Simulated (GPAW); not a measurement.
# Cost against accuracy in the optics of PbO (Litharge)

Settings are changed, step by step, from a base run on PbO (Litharge). The cell comes from an older database entry, whose edges can differ from later determinations, mostly by under a per cent.

Program: GPAW 26.7.0. Level of theory: DFT, PBE, plane-wave PAW (GPAW data sets), scalar-relativistic, RPA, optical limit. Results are calculated unless marked as measured.

The database entry behind the starting cell differs from later determinations by our own check (an axis about 0.4 % long against later determinations), so it need not match the best structure at ambient conditions.

## 1. The structure

It takes space group P4/nmm (No. 129, tetragonal). The conventional cell has a = 3.990 Å, b = 3.990 Å, c = 5.010 Å, α = 90.00°, β = 90.00°, γ = 90.00°. Nearest to Pb lie 4 O at 2.33 Å. Nearest to O lie 4 Pb at 2.33 Å. Farther neighbours and most contacts between anions are not listed.

## 2. Ground state

The self-consistent density comes first; it also tells whether there is a gap, which decides the occupations and the need for a Drude term.

This step: DFT, PBE, plane-wave PAW (GPAW data sets), scalar-relativistic, ground state (GPAW 26.7.0).

File gs.py:

```python
from ase import Atoms
from ase.dft.bandgap import bandgap
from gpaw import GPAW, PW, FermiDirac

atoms = Atoms(['Pb', 'Pb', 'O', 'O'],
              cell=[[3.990000000000, 0.000000000000, 0.000000000000],
                    [0.000000000000, 3.990000000000, 0.000000000000],
                    [0.000000000000, 0.000000000000, 5.010000000000]],
              scaled_positions=[[0.500000000000, 0.000000000000, 0.760000000000],
                                [0.000000000000, 0.500000000000, 0.240000000000],
                                [0.500000000000, 0.500000000000, 0.000000000000],
                                [0.000000000000, 0.000000000000, 0.000000000000]],
              pbc=[True, True, True])
atoms.calc = GPAW(mode=PW(500), xc='PBE', kpts={'size': (6, 6, 5), 'gamma': True},
                  occupations=FermiDirac(0.05), maxiter=150, txt='gs.txt')
print('energy (eV)', atoms.get_potential_energy())
print('Fermi level (eV)', atoms.calc.get_fermi_level())
print('valence electrons', atoms.calc.get_number_of_electrons())
print('gap (eV)', bandgap(atoms.calc, output=None)[0])
print('direct gap (eV)', bandgap(atoms.calc, direct=True, output=None)[0])
atoms.calc.write('gs.gpw')
```

Run with:

```sh
$ OMP_NUM_THREADS=1 python gs.py
```

Numbers of over 12 decimals in the logs are rounded to 6 here.

What it wrote:

```text
__  _  _
 | _ |_)|_||  |
 |__||  | ||/\| - 26.7.0

Versions:
  Python: 3.12.14
  ASE:    3.29.0
  Numpy:  2.5.5
  Scipy:  1.18.1
  Libxc:  7.0.0

Input parameters:
  mode=PW(ecut=500.0),
  kpts=MonkhorstPack(size=(6, 6, 5), gamma=True),
  maxiter=150,
  occupations=Occupations(name='fermi-dirac', width=0.05, fixmagmom=False),
  xc=XC(name='PBE')

Diagonalizing LCAO Hamiltonian
Converting LCAO to pw mode
   .---------.
[...]
|         24 |        12.206 |     0.000 |
|         25 |        12.206 |     0.000 |

Gap: 1.127 eV
Transition (v -> c):
  (s=0, k=0, n=19, [0.00, 0.00, 0.00]) -> (s=0, k=27, n=20, [0.50, 0.50, 0.00])
Direct/indirect transitions are different
Direct gap: 2.117 eV
Transition at: (s=0, k=27, n=19, [0.50, 0.50, 0.00])

--- standard output ---
energy (eV) -21.572116
Fermi level (eV) 6.212546
valence electrons 40.0
gap (eV) 1.126855
direct gap (eV) 2.116901
[key lines of the parts left out:]
Converged in 11 steps
Free energy:     -21.572116
dipole moment: (-27.979117, -27.979117, -28.253816)  # |e|*Ang
```

Wall time 26 s (1 thread of Arm Neoverse V2, shared host); peak memory 0.18 GiB.

This step gave:

```
energy                 : -21.57 eV
Fermi energy           : 6.213 eV
gap on the k-mesh      : 1.127 eV
direct gap on the mesh : 2.117 eV
electrons              : 40
```

There is a gap, 1.13 eV on this mesh (points off the mesh can give less), so no carriers' term is needed.

## 3. Bands for the response

The response needs many more empty bands than the density does.

This step: DFT, PBE, plane-wave PAW (GPAW data sets), scalar-relativistic, bands at fixed density (GPAW 26.7.0).

File nscf.py:

```python
from ase.dft.bandgap import bandgap
from gpaw import GPAW, FermiDirac

calc = GPAW('gs.gpw').fixed_density(kpts={'size': (8, 8, 6), 'gamma': True}, nbands=65, convergence={'bands': 59},
                                    occupations=FermiDirac(0.001), txt='nscf.txt')
print('gap (eV)', bandgap(calc, output=None)[0])
print('direct gap (eV)', bandgap(calc, direct=True, output=None)[0])
print('top band over the Fermi level (eV)', min(calc.get_eigenvalues(kpt=k)[58] for k in range(len(calc.get_ibz_k_points()))) - calc.get_fermi_level())
calc.write('full.gpw', mode='all')
```

Run with:

```sh
$ OMP_NUM_THREADS=1 python nscf.py
```

What it wrote:

```text
Diagonalizing LCAO Hamiltonian
Converting LCAO to pw mode
convergence criteria:
- Maximum integral of absolute [eigenst]ate change: 4e-08 eV^2 / valence electron
maximum number of iterations: 150

SCF iterations
|iter     |      energy | eigst |  dens |
|iter:   1||             | +3.48 |       |
|iter:   2||             | +2.25 |       |
|iter:   3||             | +1.20 |       |
[...]
|iter:  13||             | -6.56 |       |
|iter:  14||             | -7.12 |       |
|iter:  15||             | -7.55c|       |
SCF steps: 15
  __  _  _
 | _ |_)|_||  |
 |__||  | ||/\| - 26.7.0

Versions:
  Python: 3.12.14
  ASE:    3.29.0
  Numpy:  2.5.5
  Scipy:  1.18.1
  Libxc:  7.0.0

Input parameters:
  mode=PW(ecut=500.0),
  convergence={'bands': 59},
  gpts=array([21, 21, 27]),
  kpts=MonkhorstPack(size=(8, 8, 6), gamma=True),
  maxiter=150,
  nbands=65,
  occupations=Occupations(name='fermi-dirac', width=0.001, fixmagmom=False),
  parallel={},
  xc=XC(name='PBE')

--- standard output ---
gap (eV) 1.125716
direct gap (eV) 2.116901
top band over the Fermi level (eV) 28.775790
```

Elapsed: 2.8 min, on 1 thread; peak memory 0.31 GiB.

This step gave:

| Item | Value |
| --- | --- |
| gap on the k-mesh | 1.126 eV |

## 4. Dielectric function, RPA

Transitions between filled and empty bands, summed over the zone, give the optical response, so mesh, band count and broadening shape it.

The induced potential is part of this response.

This step: DFT, PBE, plane-wave PAW (GPAW data sets), scalar-relativistic, RPA, optical limit (GPAW 26.7.0).

File df.py:

```python
from gpaw.response.df import DielectricFunction

df = DielectricFunction('full.gpw', frequencies={'type': 'nonlinear', 'domega0': 0.03, 'omega2': 8},
                        ecut=60,
                        eta=0.1,
                        nbands=59,
                        txt='df.txt')
for direction in ['x', 'z']:
    df.get_dielectric_function(xc='RPA', direction=direction, filename=f'df_{direction}.csv')
```

Run with:

```sh
$ OMP_NUM_THREADS=1 python df.py
```

What it wrote:

```text
Using integrator: PointIntegrator
NonLinearFrequencyDescriptor(from 0.000 to 51.823 eV, 470 points)
Nonperiodic BCs:  [False False False]
Using integrator: PointIntegrator
NonLinearFrequencyDescriptor(from 0.000 to 51.823 eV, 470 points)
Nonperiodic BCs:  [False False False]

Calculating chi0 body with:
    Ground state adapter containing:
    Number of spins: 1
    Number of kpoints: 384
    Number of irreducible kpoints: 60
    Number of completely occupied states: 20
    Number of partially occupied states: 20

    Linear response parametrization:
    q_c: [0.0, 0.0, 0.0]
[...]
Calculating chi0 optical extensions with:
    Ground state adapter containing:
    Number of spins: 1
    Number of kpoints: 384
    Number of irreducible kpoints: 60
    Number of completely occupied states: 20
    Number of partially occupied states: 20

    Linear response parametrization:
    Number of frequency points: 470
    Planewave cutoff: 60.0
    Number of bands: 59
    Number of planewaves: 83
    Broadening (eta): 0.1
Integrating chi0 head and wings.

Symmetries of q_c:
    Direct symmetries (Uq -> q): 8
    Indirect symmetries (TUq -> q): 8
In total 16 allowed symmetries.

60 groups of equivalent kpoints. 84.375% reduction.

Integral kind: spectral function wings
```

The job ended after 25 s (1 thread; peak memory 0.39 GiB).

Numbers from this step:

```
electronic dielectric constant ε∞, mean over x, y and z (by symmetry where fewer were run) : 6.324
main peak of Im epsilon, first axis                                                        : 4.026 eV
```

The Im ε has structure finer than the step of the table below, so its rows give means over 0.5 eV, whole bins alone (the curve runs from 0 to 21.9 eV). Peaks (eV: height): E ∥ x 4.02: 12.0, 4.56: 11.3, 6.71: 6.27; E ∥ z 4.56: 13.7, 7.04: 5.14.

Values under the direct gap are tails of Lorentzian lines. The Im ε by photon energy; means over each step:

```csv
photon energy (eV),E ∥ x,E ∥ z
0.5,0.0279,0.0242
1.0,0.0632,0.0543
1.5,0.125,0.102
2.0,0.435,0.242
2.5,1.05,0.991
3.0,3.09,3.06
3.5,7.61,5.24
4.0,10.9,8.76
4.5,10.0,12.2
5.0,6.49,7.29
5.5,5.68,4.64
6.0,5.06,3.85
6.5,5.67,3.47
7.0,4.44,4.55
7.5,2.99,3.84
8.0,2.35,2.26
8.5,2.34,1.60
9.0,2.18,1.36
9.5,2.01,1.31
10.0,2.30,1.31
10.5,2.15,1.85
11.0,1.80,1.78
11.5,1.18,1.41
12.0,0.851,1.05
12.5,0.855,0.882
13.0,0.758,0.689
13.5,0.837,0.544
14.0,0.914,0.463
14.5,1.16,0.608
15.0,1.29,0.960
15.5,1.32,1.14
16.0,1.09,0.792
16.5,0.941,0.631
17.0,0.790,0.473
17.5,0.737,0.480
18.0,0.844,0.445
18.5,0.890,0.647
19.0,0.897,0.708
19.5,0.773,0.680
20.0,0.646,0.606
20.5,0.566,0.477
21.0,0.508,0.508
21.5,0.494,0.657
```

## 5. ALDA kernel

ALDA on top of RPA lets exchange and correlation respond too.

This step: DFT, PBE, plane-wave PAW (GPAW data sets), scalar-relativistic, linear-response TDDFT with the ALDA kernel, optical limit (GPAW 26.7.0).

Edit df.py of step 4 so:

```diff
@@ -8,2 +8,2 @@
 for direction in ['x', 'z']:
-    df.get_dielectric_function(xc='RPA', direction=direction, filename=f'df_{direction}.csv')
+    df.get_dielectric_function(xc='ALDA', direction=direction, filename=f'df_{direction}.csv')
```

Run with:

```sh
$ OMP_NUM_THREADS=1 python df.py
```

What it wrote:

```text
Using integrator: PointIntegrator
NonLinearFrequencyDescriptor(from 0.000 to 51.823 eV, 470 points)
Nonperiodic BCs:  [False False False]
Using integrator: PointIntegrator
NonLinearFrequencyDescriptor(from 0.000 to 51.823 eV, 470 points)
Nonperiodic BCs:  [False False False]

Calculating chi0 body with:
    Ground state adapter containing:
    Number of spins: 1
    Number of kpoints: 384
    Number of irreducible kpoints: 60
    Number of completely occupied states: 20
    Number of partially occupied states: 20

    Linear response parametrization:
    q_c: [0.0, 0.0, 0.0]
[...]
Calculating chi0 optical extensions with:
    Ground state adapter containing:
    Number of spins: 1
    Number of kpoints: 384
    Number of irreducible kpoints: 60
    Number of completely occupied states: 20
    Number of partially occupied states: 20

    Linear response parametrization:
    Number of frequency points: 470
    Planewave cutoff: 60.0
    Number of bands: 59
    Number of planewaves: 83
    Broadening (eta): 0.1
Integrating chi0 head and wings.

Symmetries of q_c:
    Direct symmetries (Uq -> q): 8
    Indirect symmetries (TUq -> q): 8
In total 16 allowed symmetries.

60 groups of equivalent kpoints. 84.375% reduction.

Integral kind: spectral function wings
```

Wall time 33 s (1 thread); peak memory 1.1 GiB.

This step gave:

- electronic dielectric constant ε∞, mean over x, y and z (by symmetry where fewer were run): 6.609
- main peak of Im epsilon, first axis: 4.017 eV

The Im ε, E ∥ x has structure finer than the step of the table below, so its rows give means over 0.5 eV, whole bins alone (the curve runs from 0 to 21.9 eV). Peaks (eV: height): base run 4.02: 12.0, 4.56: 11.3, 6.71: 6.27; ALDA kernel 4.02: 12.9, 4.52: 12.0, 6.71: 6.39.

The runs together, line E ∥ x. The Im ε, E ∥ x by photon energy; means over each step:

```csv
photon energy (eV),base run,ALDA kernel
0.5,0.0279,0.0300
1.0,0.0632,0.0680
1.5,0.125,0.135
2.0,0.435,0.458
2.5,1.05,1.13
3.0,3.09,3.42
3.5,7.61,8.69
4.0,10.9,11.7
4.5,10.0,10.6
5.0,6.49,6.42
5.5,5.68,5.76
6.0,5.06,5.20
6.5,5.67,5.87
7.0,4.44,4.42
7.5,2.99,2.98
8.0,2.35,2.38
8.5,2.34,2.40
9.0,2.18,2.22
9.5,2.01,2.08
10.0,2.30,2.41
10.5,2.15,2.14
11.0,1.80,1.71
11.5,1.18,1.13
12.0,0.851,0.850
12.5,0.855,0.871
13.0,0.758,0.773
13.5,0.837,0.882
14.0,0.914,0.957
14.5,1.16,1.25
15.0,1.29,1.36
15.5,1.32,1.35
16.0,1.09,1.09
16.5,0.941,0.949
17.0,0.790,0.795
17.5,0.737,0.743
18.0,0.844,0.853
18.5,0.890,0.898
19.0,0.897,0.897
19.5,0.773,0.766
20.0,0.646,0.644
20.5,0.566,0.566
21.0,0.508,0.513
21.5,0.494,0.503
```

ε∞ goes from 6.32 to 6.61 and the main peak goes from 4.03 to 4.02 eV, at about the same cost with the bands' step included (this step alone took 33 s, against 25 s).

## 6. What came out

| Property | Result |
| --- | --- |
| electronic dielectric constant ε∞, mean over x, y and z (by symmetry where fewer were run) (RPA) | 6.32 |
| main peak of Im epsilon, first axis | 4.03 eV |

In words: ε∞ moves in “ALDA kernel” (+5 %). On the mesh the gap is 1.13 eV and the least direct gap 2.12 eV, so on this mesh the band edges lie at different points. In the base spectrum excitons and phonon-assisted transitions are missing; PBE gaps are as a rule too small, which pulls the onset down and ε∞ up, while the missing spin-orbit coupling works the other way with such heavy atoms. Spin-orbit coupling is left out although heavy atoms are present. The sum runs over mesh points, so small or evenly spaced maxima can still be ripples of the mesh. In this version of GPAW the matrix elements of the optical limit are incomplete, which can lower ε − 1 by up to a tenth where first-row anions or d states rule, and shift it by more in d metals.

[Machine, clock and banner lines and Python warnings are left out of the logs.]

[Logs are printed without paths, hosts, clocks, repeated set-up lines and the standing remarks that a program may print on its own settings, such as how far it seeks lower states.]

[Hosts, paths, dates, database ids (printed as entryN), source tags and the programs' standing remarks are cut or masked in the printed files.]
